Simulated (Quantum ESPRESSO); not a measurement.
## KClO3: valence-band photoemission

What would valence photoemission of KClO3 look like, and what sets its shape?

Calculated with Quantum ESPRESSO 7.5; DFT, PBEsol, plane waves, ultrasoft GBRV pseudopotentials, scalar-relativistic, in the first sound run; inputs show where later runs differ.

## Step 1: Set-up

The structure is trigonal, space group R3m (No. 160). Conventional cell: a = 5.824 Å, b = 5.824 Å, c = 9.105 Å, α = 90.00°, β = 90.00°, γ = 120.00°. K has 9 O at 2.92 to 3.06 Å nearest. Nearest to Cl lie 3 O at 1.51 Å. O has 1 Cl at 1.51 Å and 3 K at 2.92 to 3.06 Å nearest. Farther neighbours and most contacts between anions are not listed.

## Step 2: The base run: self-consistent run

First the self-consistent run; potential, DOS and bands follow from it in later steps.

Contents of scf.in:

```
&control
  calculation = 'scf'
  prefix = 'pes'
  outdir = './tmp'
  pseudo_dir = './pp'
  tprnfor = .true.
  tstress = .true.
/
&system
  ibrav = 0
  nat = 5
  ntyp = 3
  ecutwfc = 40.0
  ecutrho = 200.0
  occupations = 'smearing'
  nbnd = 31
  smearing = 'fd'
  degauss = 0.00147
/
&electrons
  conv_thr = 3e-08
  mixing_beta = 0.5
  electron_maxstep = 120
/
ATOMIC_SPECIES
K 39.0983 k_pbesol_v1.4.uspp.F.UPF
Cl 35.4500 cl_pbesol_v1.4.uspp.F.UPF
O 15.9990 o_pbesol_v1.2.uspp.F.UPF
CELL_PARAMETERS angstrom
 2.912008200 1.681248718 3.034903401
 -2.912008200 1.681248718 3.034903401
 0.000000000 -3.362497436 3.034903401
ATOMIC_POSITIONS crystal
K 0.981463000 0.981463000 0.981463000
Cl 0.489136000 0.489136000 0.489136000
O 0.412752000 0.412752000 0.828861000
O 0.412752000 0.828861000 0.412752000
O 0.828861000 0.412752000 0.412752000
K_POINTS automatic
6 6 6 0 0 0
```

Started as:

```sh
OMP_NUM_THREADS=1 mpirun -n 4 pw.x -nk 4 -in scf.in > scf.out
```

Output:

```text
Program PWSCF v.7.5 starts

     This program is part of the open-source Quantum ESPRESSO suite
     for quantum simulation of materials; please cite
         "P. Giannozzi et al., J. Phys.:Condens. Matter 21 395502 (2009);
         "P. Giannozzi et al., J. Phys.:Condens. Matter 29 465901 (2017);
         "P. Giannozzi et al., J. Chem. Phys. 152 154105 (2020);
          URL
     in publications or presentations arising from this work. More details at

     Parallel version (MPI & OpenMP), running on       4 processor cores
     Number of MPI processes:                 4
     Threads/MPI process:                     1

     MPI processes distributed on     1 nodes
     14797 MiB available memory on the printing compute node when the environment starts

     Current dimensions of program PWSCF are:
     Max number of different atomic species (ntypx) = 10
     Max number of k-points (npk) =  40000
     Max angular momentum in pseudopotentials (lmaxx) =  4
     Message from routine setup:
     using ibrav=0 with symmetry is DISCOURAGED, use correct ibrav instead

     K-points division:     npool     =       4
     Subspace diagonalization in iterative solution of the eigenvalue problem:
     a serial algorithm will be used

     G-vector sticks info
     --------------------
     sticks:   dense  smooth     PW     G-vecs:    dense   smooth      PW
     Sum        1145     921    283                28717    20537    3397

     Using Slab Decomposition

     bravais-lattice index     =            0
     lattice parameter (alat)  =       8.5597  a.u.
     unit-cell volume          =     601.6131 (a.u.)^3
     number of atoms/cell      =            5
     number of atomic types    =            3
     number of electrons       =        34.00
     number of Kohn-Sham states=           31
     kinetic-energy cutoff     =      40.0000  Ry
     charge density cutoff     =     200.0000  Ry
     scf convergence threshold =      3.0E-08
     mixing beta               =       0.5000
     number of iterations used =            8  plain     mixing
     Exchange-correlation= SLA  PW   PSX  PSC
                           (   1   4  10   8   0   0   0)

     celldm(1)=   8.559652  celldm(2)=   0.000000  celldm(3)=   0.000000
     celldm(4)=   0.000000  celldm(5)=   0.000000  celldm(6)=   0.000000

     crystal axes: (cart. coord. in units of alat)
               a(1) = (   0.642888   0.371172   0.670020 )
               a(2) = (  -0.642888   0.371172   0.670020 )
               a(3) = (   0.000000  -0.742343   0.670020 )

     reciprocal axes: (cart. coord. in units 2 pi/alat)
               b(1) = (  0.777740  0.449029  0.497498 )
               b(2) = ( -0.777740  0.449029  0.497498 )
               b(3) = (  0.000000 -0.898057  0.497498 )

     PseudoPot. # 1 for K  read from file:
     ./pp/k_pbesol_v1.4.uspp.F.UPF
     Pseudo is Ultrasoft + core correction, Zval =  9.0
     Generated by new atomic code, or converted to UPF format
     Using radial grid of  841 points,  6 beta functions with:
                l(1) =   0
                l(2) =   0
                l(3) =   1
                l(4) =   1
                l(5) =   2
                l(6) =   2
     Q(r) pseudized with  6 coefficients,  rinner =    1.500   1.500   1.500
                                                       1.500   1.500

     PseudoPot. # 2 for Cl read from file:
     ./pp/cl_pbesol_v1.4.uspp.F.UPF
     Pseudo is Ultrasoft + core correction, Zval =  7.0
     Generated by new atomic code, or converted to UPF format
     Using radial grid of  909 points,  6 beta functions with:
                l(1) =   0
                l(2) =   0
                l(3) =   1
                l(4) =   1
                l(5) =   2
                l(6) =   2
     Q(r) pseudized with  8 coefficients,  rinner =    1.300   1.300   1.300
                                                       1.300   1.300

     PseudoPot. # 3 for O  read from file:
     ./pp/o_pbesol_v1.2.uspp.F.UPF
     Pseudo is Ultrasoft + core correction, Zval =  6.0
     Generated by new atomic code, or converted to UPF format
     Using radial grid of  737 points,  5 beta functions with:
                l(1) =   0
                l(2) =   0
                l(3) =   1
                l(4) =   1
                l(5) =   2
     Q(r) pseudized with  8 coefficients,  rinner =    0.900   0.900   0.900
                                                       0.900   0.900

     atomic species   valence    mass     pseudopotential
     K                 9.00    39.09830     K ( 1.00)
     Cl                7.00    35.45000     Cl( 1.00)
     O                 6.00    15.99900     O ( 1.00)

      6 Sym. Ops. (no inversion) found

   Cartesian axes

     site n.     atom                  positions (alat units)
         1        K      tau(   1) = (   0.0000000  -0.0000000   1.9727990  )
         2        Cl     tau(   2) = (   0.0000000   0.0000000   0.9831924  )
         3        O      tau(   3) = (   0.0000000  -0.3088957   1.1084573  )
         4        O      tau(   4) = (  -0.2675115   0.1544478   1.1084573  )
         5        O      tau(   5) = (   0.2675115   0.1544478   1.1084573  )

     number of k points=    32  Fermi-Dirac smearing, width (Ry)=  0.0015
                       cart. coord. in units 2pi/alat
        k(    1) = (   0.0000000   0.0000000   0.0000000), wk =   0.0092593
        k(    2) = (   0.0000000  -0.1496762   0.0829163), wk =   0.0555556
        k(    3) = (   0.0000000  -0.2993524   0.1658326), wk =   0.0555556
        k(    4) = (   0.0000000   0.4490286  -0.2487489), wk =   0.0277778
        k(    5) = (  -0.1296234  -0.0748381   0.1658326), wk =   0.0555556
        k(    6) = (  -0.1296234  -0.2245143   0.2487489), wk =   0.1111111
        k(    7) = (  -0.1296234   0.5238667  -0.1658326), wk =   0.1111111
        k(    8) = (  -0.1296234   0.3741905  -0.0829163), wk =   0.1111111
        k(    9) = (  -0.1296234   0.2245143   0.0000000), wk =   0.0555556
        k(   10) = (  -0.2592468  -0.1496762   0.3316651), wk =   0.0555556
        k(   11) = (  -0.2592468   0.5987048  -0.0829163), wk =   0.1111111
        k(   12) = (  -0.2592468   0.4490286  -0.0000000), wk =   0.0555556
        k(   13) = (   0.3888702   0.2245143  -0.4974977), wk =   0.0277778
        k(   14) = (   0.0000000   0.0000000   0.2487489), wk =   0.0185185
        k(   15) = (   0.0000000  -0.1496762   0.3316651), wk =   0.0555556
        k(   16) = (   0.0000000   0.5987048  -0.0829163), wk =   0.0555556
[...]
-4.8228  -4.5930  -4.5930  -0.4001  -0.4001   0.6431   0.6431   1.3826
     1.6706   7.6997   8.8206   8.8206   9.1038  10.5764  10.5764  12.6074
    12.6074  12.7420  14.6536  14.6536  14.7362  16.5037  16.8929

          k = 0.0000-0.1497 0.0829 (  2563 PWs)   bands (ev):

   -25.4399 -21.9018 -16.7511 -16.7342  -9.0506  -8.9701  -8.9675  -8.4045
    -4.8781  -4.5756  -4.4429  -0.4459  -0.4139   0.5718   0.6234   1.4699
     1.6217   7.9570   8.6431   8.8340   9.1963  10.6950  10.7088  12.3584
    12.5685  12.6888  14.1830  14.8459  14.8713  16.6658  16.8844

          k = 0.0000-0.2994 0.1658 (  2583 PWs)   bands (ev):

   -25.4372 -21.8930 -16.7827 -16.7322  -9.1388  -8.9773  -8.9716  -8.3639
    -4.8924  -4.5402  -4.2417  -0.5722  -0.4414   0.5186   0.5835   1.5255
     1.6152   8.0391   8.8414   8.8591   9.3750  10.8071  10.9959  12.1046
    12.4745  12.5012  13.4668  15.1931  15.1988  16.1866  16.9062

          k = 0.0000 0.4490-0.2487 (  2578 PWs)   bands (ev):

   -25.4358 -21.8886 -16.7985 -16.7312  -9.1788  -8.9801  -8.9738  -8.3473
    -4.8814  -4.5221  -4.1604  -0.6476  -0.4552   0.5190   0.5633   1.4782
     1.6878   7.8387   8.8710   9.2948   9.4919  10.7044  11.1530  12.0643
    12.3578  12.4726  13.1454  15.3169  15.3483  15.8856  16.7782

          k =-0.1296-0.0748 0.1658 (  2562 PWs)   bands (ev):

   -25.4390 -21.8969 -16.7534 -16.7433  -9.0651  -8.9728  -8.9706  -8.4455
    -4.8516  -4.4788  -4.4659  -0.4776  -0.4439   0.5540   0.6947   1.5133
     1.6392   8.0272   8.5250   8.6862   9.2062  10.7212  10.9430  12.3696
    12.5250  12.6233  14.2810  14.3945  14.9506  16.8947  17.3729

          k =-0.1296-0.2245 0.2487 (  2573 PWs)   bands (ev):

   -25.4366 -21.8874 -16.7817 -16.7442  -9.1265  -8.9789  -8.9738  -8.4450
[...]
12.3467  12.5414  13.6190  14.6479  15.2459  16.4542  16.8386

          k =-0.1296 0.5239-0.1658 (  2576 PWs)   bands (ev):

[...]
12.3774  12.5395  13.1424  14.9467  15.3529  16.0466  16.5465

          k =-0.1296 0.3742-0.0829 (  2573 PWs)   bands (ev):

[...]
12.4134  12.5370  13.5093  14.7249  15.4581  16.1849  16.4715

          k =-0.1296 0.2245 0.0000 (  2573 PWs)   bands (ev):

[...]
12.4840  12.6327  14.1616  14.4987  15.1067  16.5189  16.8450

          k =-0.2592-0.1497 0.3317 (  2572 PWs)   bands (ev):

[...]
12.3632  12.6453  13.8605  13.8771  14.8837  16.5392  17.0635

          k =-0.2592 0.5987-0.0829 (  2572 PWs)   bands (ev):

[...]
12.5158  12.6323  13.1605  14.0848  14.7580  16.5135  16.8940

          k =-0.2592 0.4490-0.0000 (  2575 PWs)   bands (ev):

[...]
12.4095  12.6091  13.5521  14.1070  15.2253  16.2734  16.6762

          k = 0.3889 0.2245-0.4975 (  2562 PWs)   bands (ev):

[...]
12.5125  12.7862  13.1621  13.2029  14.4903  16.7907  17.1107

          k = 0.0000 0.0000 0.2487 (  2567 PWs)   bands (ev):

[...]
12.6215  12.6215  14.2516  14.6563  14.6563  17.1791  17.1792

          k = 0.0000-0.1497 0.3317 (  2567 PWs)   bands (ev):

[...]
12.4752  12.6161  13.7112  14.5933  15.2434  16.3325  16.8152

          k = 0.0000 0.5987-0.0829 (  2577 PWs)   bands (ev):

[...]
12.3751  12.5169  13.1871  14.8546  15.4620  15.7596  16.7003

          k = 0.0000 0.4490-0.0000 (  2571 PWs)   bands (ev):

[...]
k = 0.0000 0.2994 0.0829 (  2579 PWs)   bands (ev):

[...]
k =-0.1296-0.0748 0.4146 (  2564 PWs)   bands (ev):

[...]
k =-0.1296 0.6735-0.0000 (  2569 PWs)   bands (ev):

[...]
k =-0.1296 0.5239 0.0829 (  2572 PWs)   bands (ev):

[...]
k =-0.1296 0.3742 0.1658 (  2580 PWs)   bands (ev):

[...]
k = 0.5185 0.2994-0.4146 (  2564 PWs)   bands (ev):

[...]
k = 0.5185 0.1497-0.3317 (  2563 PWs)   bands (ev):

[...]
k = 0.5185-0.0000-0.2487 (  2570 PWs)   bands (ev):

[...]
12.5478  12.7848  13.0875  14.4255  15.2932  16.1617  16.5013

          k = 0.3889 0.2245-0.2487 (  2575 PWs)   bands (ev):

[...]
12.3630  12.5491  13.6544  14.0983  14.6175  16.2554  17.0729

          k = 0.0000 0.0000 0.4975 (  2571 PWs)   bands (ev):

[...]
12.5570  12.5570  13.8550  14.5808  14.5808  15.3636  16.6370

          k = 0.0000 0.7484 0.0829 (  2566 PWs)   bands (ev):

[...]
12.4600  12.9712  13.3938  14.0519  14.8608  15.1877  16.5471

          k = 0.0000 0.5987 0.1658 (  2554 PWs)   bands (ev):

[...]
12.4750  12.5027  13.5160  14.3123  14.5857  15.4777  16.7859

          k = 0.6481 0.3742-0.3317 (  2560 PWs)   bands (ev):

[...]
-4.5270  -4.2280  -4.1480  -0.7245  -0.6687   0.8422   0.9246   1.7648
     2.0524   7.3390   7.4027   8.2491  10.3393  11.3570  11.9368  12.1045
    12.7259  13.2761  13.6162  13.6301  14.1250  15.1771  16.6423

          k = 0.6481 0.2245-0.2487 (  2566 PWs)   bands (ev):

   -25.4313 -21.8568 -16.8007 -16.7922  -9.1867  -9.0228  -9.0095  -8.6663
    -4.5906  -4.2400  -4.1694  -0.7817  -0.6489   0.7477   0.8724   1.6821
     2.0246   7.4594   7.5815   8.6123  10.2834  11.3356  11.6061  12.3243
    12.5453  12.9858  13.3921  13.8847  14.4478  15.3508  16.8204

          k = 0.0000 0.0000-0.7462 (  2556 PWs)   bands (ev):

   -25.4301 -21.8487 -16.7968 -16.7968  -9.2957  -9.0281  -9.0281  -8.7420
    -4.4911  -4.1545  -4.1545  -0.6913  -0.6913   0.9425   0.9425   1.8216
     2.1017   7.2426   7.2426   7.9851  10.4359  11.3751  12.0632  12.0632
    13.3049  13.3049  13.5470  13.7720  13.7720  14.5249  16.5455

     the Fermi energy is     6.7693 ev

!    total energy              =    -186.65771617 Ry
     estimated scf accuracy    <          6.3E-10 Ry
     smearing contrib. (-TS)   =      -0.00000000 Ry
     internal energy E=F+TS    =    -186.65771617 Ry

     The total energy is F=E-TS. E is the sum of the following terms:
     one-electron contribution =     -90.69850860 Ry
     hartree contribution      =      59.34091954 Ry
     xc contribution           =     -39.97179041 Ry
     ewald contribution        =    -115.32833670 Ry

     convergence has been achieved in   9 iterations

     negative rho (up, down):  7.956E-03 0.000E+00

     Forces acting on atoms (cartesian axes, Ry/au):

     atom    1 type  1   force =     0.00000000   -0.00000000    0.00259062
     atom    2 type  2   force =     0.00000000    0.00000000    0.00151822
     atom    3 type  3   force =    -0.00000000    0.00368620   -0.00136962
     atom    4 type  3   force =     0.00319234   -0.00184310   -0.00136962
     atom    5 type  3   force =    -0.00319234   -0.00184310   -0.00136962

     Total force =     0.007444     Total SCF correction =     0.000032

     Computing stress (Cartesian axis) and pressure

     negative rho (up, down):  7.956E-03 0.000E+00
          total   stress  (Ry/bohr**3)                   (kbar)     P=      -18.86
  -0.00014080   0.00000000   0.00000000          -20.71        0.00        0.00
   0.00000000  -0.00014080  -0.00000000            0.00      -20.71       -0.00
   0.00000000  -0.00000000  -0.00010305            0.00       -0.00      -15.16

     XML data file, charge density, pseudopotentials, collected wavefunctions

     Called by init_run:

     Called by electrons:

     Called by c_bands:

     Called by *egterg:

     Called by h_psi:
                                        0.00s GPU  (     427 calls)

     General routines

     Parallel routines

=------------------------------------------------------------------------------=
   JOB DONE.
=------------------------------------------------------------------------------=
```

The job ended after 16 s (4 MPI ranks of Arm Neoverse V1, shared host).

This step gave:

| Quantity | Value |
| --- | --- |
| free energy | -2539.6076 eV |
| Fermi energy | 6.769 eV |
| pressure | -1.886 GPa |
| gap on the k-mesh | 5.141 eV |

At this level the gap is 5.14 eV on the k-mesh of the self-consistent run, which can miss the band edges.

[end of part 1 of 11]

[Logs are printed without paths, hosts, clocks, repeated set-up lines and the standing remarks that a program may print on its own settings, such as how far it seeks lower states.]

[Hosts, paths, dates, database ids (printed as entryN), source tags and the programs' standing remarks are cut or masked in the printed files.]

[Maps of the electrostatic potential energy from the unnamed code leave out the sawtooth potential of an applied field or a dipole correction, so their vacuum need not be flat; work functions include it.]

[Peak lists hold at most the 14 tallest peaks of each spectrum; further lines can be left out.]
